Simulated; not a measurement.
# Collinear magnetic orders of LaCo2P2, part 2 of 2

Aim: find out whether LaCo2P2 carries moments, and which collinear order costs least.

Plane-wave spin-polarised DFT; first run at PBEsol; each input names its own settings.

So far. Step 3 (Order 2, typed as antiferro +−): The run ends non-magnetic by the rule used here (no moment over 0.15 μB; the largest is 0.000), 0.693 meV an atom above the first run in free energy. Step 4 (Run 3 (antiferro q=(1/2,1/2,1/2) +−−+)): The run ends non-magnetic by the rule used here (no moment over 0.15 μB; the largest is 0.000), 0.694 meV an atom above the first run in free energy.

## Step 5: Order 4, typed as antiferro q=(0,1/2,0) +−+−

Level of this step: PBEsol; plane-wave spin-polarised DFT, collinear, default PAW files, self-consistent single point.

The density is converged from the given moments; the state reached depends on that start.

This order needs a doubled cell of 10 atoms.

This run holds the same structure in another cell (a 12.255 → 6.128 Å, b 11.014 → 12.255 Å, c 3.800 → 6.128 Å, α 90.0 → 143.9°, β 71.9 → 143.9°, γ 26.0 → 52.0°).

Contents of input.yaml:

```yaml
crystal:
  lattice:
    - [-1.9001893235, 1.9001893235, 5.5070500327]
    - [3.800378647, -3.800378647, 11.0141000654]
    - [1.9001893235, 1.9001893235, -5.5070500327]
  atoms:
    - { symbol: La, position: [0.0, 0.0, 0.0] }
    - { symbol: La, position: [0.0, 0.5, 0.0] }
    - { symbol: Co, position: [0.75, 0.125, 0.5], spin: 2.0 }
    - { symbol: Co, position: [0.75, 0.625, 0.5], spin: -2.0 }
    - { symbol: Co, position: [0.25, 0.375, 0.5], spin: 2.0 }
    - { symbol: Co, position: [0.25, 0.875, 0.5], spin: -2.0 }
    - { symbol: P, position: [0.35034909, 0.175174545, 0.0] }
    - { symbol: P, position: [0.35034909, 0.675174545, 0.0] }
    - { symbol: P, position: [0.64965091, 0.324825455, 0.0] }
    - { symbol: P, position: [0.64965091, 0.824825455, 0.0] }
magnetization:
  spin_polarized: true
kpoints:
  mp_grid: { grid: [12, 6, 12] }
hamiltonian:
  xc: pbesol
scf:
  occupations: { method: fermi_dirac, width: 0.15 }
  lower_state_search: "off"
checkpoint:
  write: ground.run
  compress: false
  write_wavefunctions: false
  write_every: 100000
```

The run is started by

```
$ dft run input.yaml --threads 4 --pin off --max-ram 8192MiB --backend cpu --events-out ev --progress --plain --runs-dir out
```

Numbers of over 12 decimals in the logs are rounded to 6 here.

What it wrote:

```text
[...]
Crystal: 10 atoms, lattice volume = 159.075 Å³
Basis set: ecut = 420 eV, 3135 PW (Γ), FFT grids on a1+a3, a2+2a3, a3
Bands: 74, of which v1, the nominal top of the filled ones, is band 55 counted from 1 (54 counted from 0)
Symmetry: 4 space group operations
[...]
k-points: 242 of 864
[...]
Starting moments: Σ|m| = 8 μB on 4 of 10 sites
[...]
Free energy (F): -35665.684629 eV
[...]
Internal energy: -35664.988737 eV  (E = F + TS)
E sigma→0 (E₀):  -35665.336683 eV
Entropy (-TS):   -0.695892 eV (-69.589 meV/atom)
Fermi energy:    14.268230 eV
[...]
[key lines of the parts left out:]
SCF converged after 20 iterations
Magnetization: 0.0000 μB (55.0000 up, 55.0000 down)
```

It took 90 s on 4 threads of Arm Neoverse V2, shared host; peak memory 2.9 GiB; 5.9 min of CPU time.

The run ends non-magnetic by the rule used here (no moment over 0.15 μB; the largest is 0.000), 0.694 meV an atom above the first run in free energy.

## Step 6: Run 5 (antiferro q=(0,0,1/2) +−+−)

The cell is doubled to 10 atoms to hold this order.

This run holds the same structure in another cell (b 12.255 → 6.128 Å, c 6.128 → 12.255 Å).

input.yaml, the sections that differ from step 5:

```yaml
crystal:
  lattice:
    - [-1.9001893235, 1.9001893235, 5.5070500327]
    - [1.9001893235, -1.9001893235, 5.5070500327]
    - [3.800378647, 3.800378647, -11.0141000654]
  atoms:
    - { symbol: La, position: [0.0, 0.0, 0.0] }
    - { symbol: La, position: [0.0, 0.0, 0.5] }
    - { symbol: Co, position: [0.75, 0.25, 0.25], spin: 2.0 }
    - { symbol: Co, position: [0.75, 0.25, 0.75], spin: -2.0 }
    - { symbol: Co, position: [0.25, 0.75, 0.25], spin: 2.0 }
    - { symbol: Co, position: [0.25, 0.75, 0.75], spin: -2.0 }
    - { symbol: P, position: [0.35034909, 0.35034909, 0.0] }
    - { symbol: P, position: [0.35034909, 0.35034909, 0.5] }
    - { symbol: P, position: [0.64965091, 0.64965091, 0.0] }
    - { symbol: P, position: [0.64965091, 0.64965091, 0.5] }
kpoints:
  mp_grid: { grid: [12, 12, 6] }
# magnetization, hamiltonian, scf, checkpoint: as in step 5
```

What it wrote:

```text
[...]
Crystal: 10 atoms, lattice volume = 159.075 Å³
Basis set: ecut = 420 eV, 3111 PW (Γ), FFT grids on a1+a2+a3, a2, −a1+a2
Bands: 74, of which v1, the nominal top of the filled ones, is band 55 counted from 1 (54 counted from 0)
Symmetry: 8 space group operations
[...]
k-points: 154 of 864
[...]
Starting moments: Σ|m| = 8 μB on 4 of 10 sites
[...]
Free energy (F): -35665.684614 eV
[...]
Internal energy: -35664.988722 eV  (E = F + TS)
E sigma→0 (E₀):  -35665.336668 eV
Entropy (-TS):   -0.695892 eV (-69.589 meV/atom)
Fermi energy:    14.268233 eV
[...]
[key lines of the parts left out:]
SCF converged after 22 iterations
Magnetization: 0.0000 μB (55.0000 up, 55.0000 down)
```

Elapsed: 65 s, on 4 threads; peak memory 2.1 GiB.

The run ends non-magnetic by the rule used here (no moment over 0.15 μB; the largest is 0.000), 0.696 meV an atom above the first run in free energy.

## Step 7: Energies of the orders

Lowest of the starts tried; no proof of the ground state; «order kept» is no where a typed moment turned over or fell under 0.15 μB. Ranking, by row:

```csv
typed order,final state,order kept,energy over the lowest (meV an atom),energy (meV a magnetic atom),largest moment (μB),net moment (μB a cell),atoms
ferro ++,ferromagnetic,yes,0,0,0.323,0.684,5
antiferro +-,non-magnetic,no,0.693,1.733,0,0,5
"antiferro q=(1/2,1/2,1/2) +--+",non-magnetic,no,0.694,1.734,0,0,10
"antiferro q=(0,1/2,0) +-+-",non-magnetic,no,0.694,1.736,0,0,10
"antiferro q=(0,0,1/2) +-+-",non-magnetic,no,0.696,1.74,0,0,10
```

## Step 8: What came out

* lowest state found: ferromagnetic (typed ferro ++)
* largest site moment in that state: 0.323 μB
* net moment a cell in that state: 0.68 μB
* next state: non-magnetic, 1.73 meV a magnetic atom higher

In words: Of the runs that finished, the ferromagnetic state from the start «ferro ++» lies lowest, with moments up to 0.323 μB, 1.7 meV a magnetic atom below the next, a non-magnetic state. That difference is the free energy gained by forming the moments at this smearing; at zero width it is larger. 4 of 5 starts lost or turned typed moments, so their energies belong to the state reached, not the one typed. These are free energies at a smearing of 0.15 eV; extrapolated to zero width the step to the next state is 10.2 meV a magnetic atom.

**Limits.** Only free energies at a smearing of 0.15 eV are compared; with states at the Fermi level the differences shift at zero width. Only 2 distinct collinear end states were compared; further patterns, canted and longer-period orders are not in the ranking. Computed site moments are spin alone, inside a sphere; measured ones hold the orbital part as well. The cell is a computed entry of a database, at its computed volume; whether it is the phase that this substance takes at low temperature was not checked, so the results belong to this structure alone. The program's own search for lower states was off in the run that this rests on.

Calculation against experiment:

| quantity | measured | PBEsol |
| --- | --- | --- |
| moment (Co) (μB) | 0.44 | 0.32 (-26.5 %) |

Measured values from arxiv:2107.02560 (2021).

Verdict: The moment is off by -26.5 %. No cell relaxation is part of this session.

[Logs and program files are shortened in this print: banners, set-up blocks, solver, clock and traceback lines can be left out without a mark of their own.]

[Logs are printed without paths, hosts, clocks, repeated set-up lines and the standing remarks that a program may print on its own settings, such as how far it seeks lower states.]

[Hosts, paths, dates, database ids (printed as entryN), source tags and the programs' standing remarks are cut or masked in the printed files.]

[Where a cell is said to come from a database of computed structures, the database is the Materials Project.]
